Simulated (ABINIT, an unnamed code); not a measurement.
# KI (Cmcm): G0W0 on several meshes in ABINIT, part 2 of 2

Wanted: mesh dependence and cost of G0W0 for KI (Cmcm).

ABINIT 10.8.3; LDA and many-body steps on it, plane waves. Known limits of the many-body steps: not at the basis limit; no spin-orbit coupling; coarse k mesh.

So far. Step 4 (3×3×1): The gap on the mesh goes from 3.39 eV to 5.56 eV, a correction of +2.18 eV. Step 5 (Empty states on the mesh, 3×3×2 mesh, 150 bands): On this mesh the gap is 3.387 eV.

### Step 7. 3×3×2

This step: G0W0 on LDA, plane waves, norm-conserving pseudopotentials.

Input file run.abi:

```
acell 3*1.0 Angstrom
rprim 
  2.512660000000 -4.255227000000 0.000000000000
  2.512660000000 4.255227000000 0.000000000000
  0.000000000000 0.000000000000 8.676589000000
ntypat 2
znucl 19 53
natom 4
typat 1 1 2 2
xred 
  0.500000000000 0.500000000000 0.500000000000
  0.500000000000 0.500000000000 0.000000000000
  0.840230000000 0.159770000000 0.250000000000
  0.159770000000 0.840230000000 0.750000000000
pp_dirpath "pseudos"
pseudos "K.upf, I.upf"
ecut 32
ngkpt 3 3 2
nshiftk 1
shiftk 0 0 0
kptopt 1
chksymbreak 0
istwfk *1
occopt 1
irdwfk 1
optdriver 4
nband 138
gwcalctyp 0
ecutsigx 32
symsigma 1
nkptgw 1
kptgw 
  0.0000000000 0.0000000000 0.0000000000
bdgw 
  15 18
ecuteps 4.2
irdscr 1
ppmodel 1
indata_prefix "in"
outdata_prefix "out"
tmpdata_prefix "tmp"
```

Command:

```bash
$ OMP_NUM_THREADS=1 mpirun -n 4 abinit run.abi > log
```

Numbers of over 12 decimals in the logs are rounded to 6 here.

Log:

```text
.Version 10.8.3 of ABINIT. v10.8.2 released Aug 2026.

 Symmetries : space group Cm c m (# 63); Bravais oC (1-face-center ortho.)
[... echo of the input left out ...]
== DATASET  1 ==================================================================
-   mpi_nproc: 4, omp_nthreads: 1 (-1 if OMP is not activated)

--- !DatasetInfo
iteration_state: {dtset: 1, }
dimensions: {natom: 4, nkpt: 8, mband: 138, nsppol: 1, nspinor: 1, nspden: 1, mpw: 10852, }
cutoff_energies: {ecut:  32.0, pawecutdg:  -1.0, }
electrons: {nelect:   3.20000000E+01, charge:   0.00000000E+00, occopt:   1.00000000E+00, tsmear:   1.00000000E-02, }

 SIGMA: Calculation of the GW corrections

 Based on a program developped by R.W. Godby, V. Olevano, G. Onida, and L. Reining.
 Incorporated in ABINIT by V. Olevano, G.-M. Rignanese, and M. Torrent.
.Using double precision arithmetic ; gwpc =  8

[... cell and pseudopotentials left out ...]
--------------------------------------------------------------------------------

 ==== K-mesh for the wavefunctions ====
 Number of points in the irreducible wedge :     8
[... list of points left out ...]
 Together with  8 symmetry operations and time-reversal symmetry
 yields    18 points in the full Brillouin Zone.

 ==== Q-mesh for screening function ====
 Number of points in the irreducible wedge :     8
[... list of points left out ...]
 Together with  8 symmetry operations and time-reversal symmetry
 yields    18 points in the full Brillouin Zone.

 vcoul_init : cutoff-mode = AUXILIARY_FUNCTION
 q-points for optical limit:   1
     1)      0.000010    0.000020    0.000030
 setmesh: FFT mesh size selected  =    45x   45x   90
          total number of points  =       182250

 Number of electrons calculated from density =   32.0000; Expected =   32.0000
[...]
number of k-points in IBZ                           8
 number of q-points in IBZ                           8
 number of symmetry operations                       8
 number of k-points in BZ                           18
 number of q-points in BZ                           18
 number of frequencies for dSigma/dE                 9
 frequency step for dSigma/dE [eV]                0.25
 number of omega for Sigma on real axis              0
 max omega for Sigma on real axis  [eV]           0.00
 zcut for avoiding poles [eV]                     0.10

 EPSILON^-1 parameters (SCR file):
 dimension of the eps^-1 matrix on file            533
 dimension of the eps^-1 matrix used               533
 number of plane-waves for wavefunctions         10785
 number of bands                                   138
 number of q-points in IBZ                           8
 number of frequencies                               2
 number of real frequencies                          1
 number of imag frequencies                          1

 matrix elements of self-energy operator (all in [eV])

 Perturbative Calculation

--- !SelfEnergy_ee
iteration_state: {dtset: 1, }
kpoint     : [   0.000,    0.000,    0.000, ]
spin       : 1
KS_gap     :    3.387
QP_gap     :    5.604
Delta_QP_KS:    2.218
data: !SigmaeeData |
     Band     E0 <VxcDFT>   SigX SigC(E0)      Z dSigC/dE  Sig(E)    E-E0       E
       15  -0.300 -11.029 -13.998   1.567   0.809  -0.236 -12.163  -1.134  -1.434
       16  -0.235 -11.041 -14.002   1.566   0.810  -0.235 -12.171  -1.130  -1.365
       17   3.152  -6.783  -2.887  -2.616   0.850  -0.177  -5.696   1.087   4.239
       18   4.942  -6.641  -2.766  -2.662   0.845  -0.183  -5.616   1.025   5.967

== END DATASET(S) ==============================================================
================================================================================

 -outvars: echo values of variables after computation  --------
           etotal      0.0000000000E+00
            nband         138
             nkpt           8
          spgroup          63
 [... the other variables as echoed above ...]

 Calculation completed.
```

Numbers from this step:

```
G0W0 gap on the points computed              : 5.604 eV
starting gap on the mesh                     : 3.387 eV
k of the valence top                         : 0, 0, 0
k of the conduction bottom                   : 0, 0, 0
Z at the valence top                         : 0.81
Z at the conduction bottom                   : 0.85
least direct G0W0 gap on the computed points : 5.604 eV
```

Against G0W0 in ABINIT (3×3×1 mesh, 138 bands, screening to 114.3 eV, Godby-Needs plasmon pole), the gap moves by +0.042 eV.

### Step 8. The runs together

```
  run   mesh  bands  screening cutoff (eV)  DFT gap (eV)  gap on the mesh (eV)  direct (eV)  ε∞ used
3×3×1  3×3×1    138                  114.3         3.387                 5.562        5.562     2.92
3×3×2  3×3×2    138                  114.3         3.387                 5.604        5.604     2.81
```

### Step 9. What came out

```
3×3×1        : 5.562 eV
3×3×2        : 5.604 eV
known limits : not at the basis limit; no spin-orbit coupling; coarse k mesh
```

In words: 3×3×2: +0.042 eV against 3×3×1. Bands and cutoff are finite, so the gap is not at the basis limit. The miss can reach some tenths of an eV and take either sign; the mesh is an error of its own. In the G0W0 runs levels were corrected at 1 k point alone, so a gap called «on the mesh» is the least over those, and an edge elsewhere would be missed. The 3×3×1 mesh is coarse for this cell, which bears on the long-range parts of exchange and screening. The many-body steps are scalar-relativistic: spin-orbit coupling is not in them.

[Paths, hosts, dates, memory and timing lines, banners, echoed tables and standing remarks are left out of the program output.]

[Logs are printed without paths, hosts, clocks, repeated set-up lines and the standing remarks that a program may print on its own settings, such as how far it seeks lower states.]

[Runs of the session that timed out or met a known fault of the program may be left out.]

[Hosts, paths, dates, database ids (printed as entryN), source tags and the programs' standing remarks are cut or masked in the printed files.]

[G0W0 gaps are taken among the corrected bands and points alone; a level outside them can change the order at an edge.]

[Where the unnamed code stands beside ABINIT at settings called matched, ABINIT's density can come from a denser mesh and the files from another edition; pairs whose starting gaps differed by over 0.03 eV were left out, so agreement reads better than it is.]
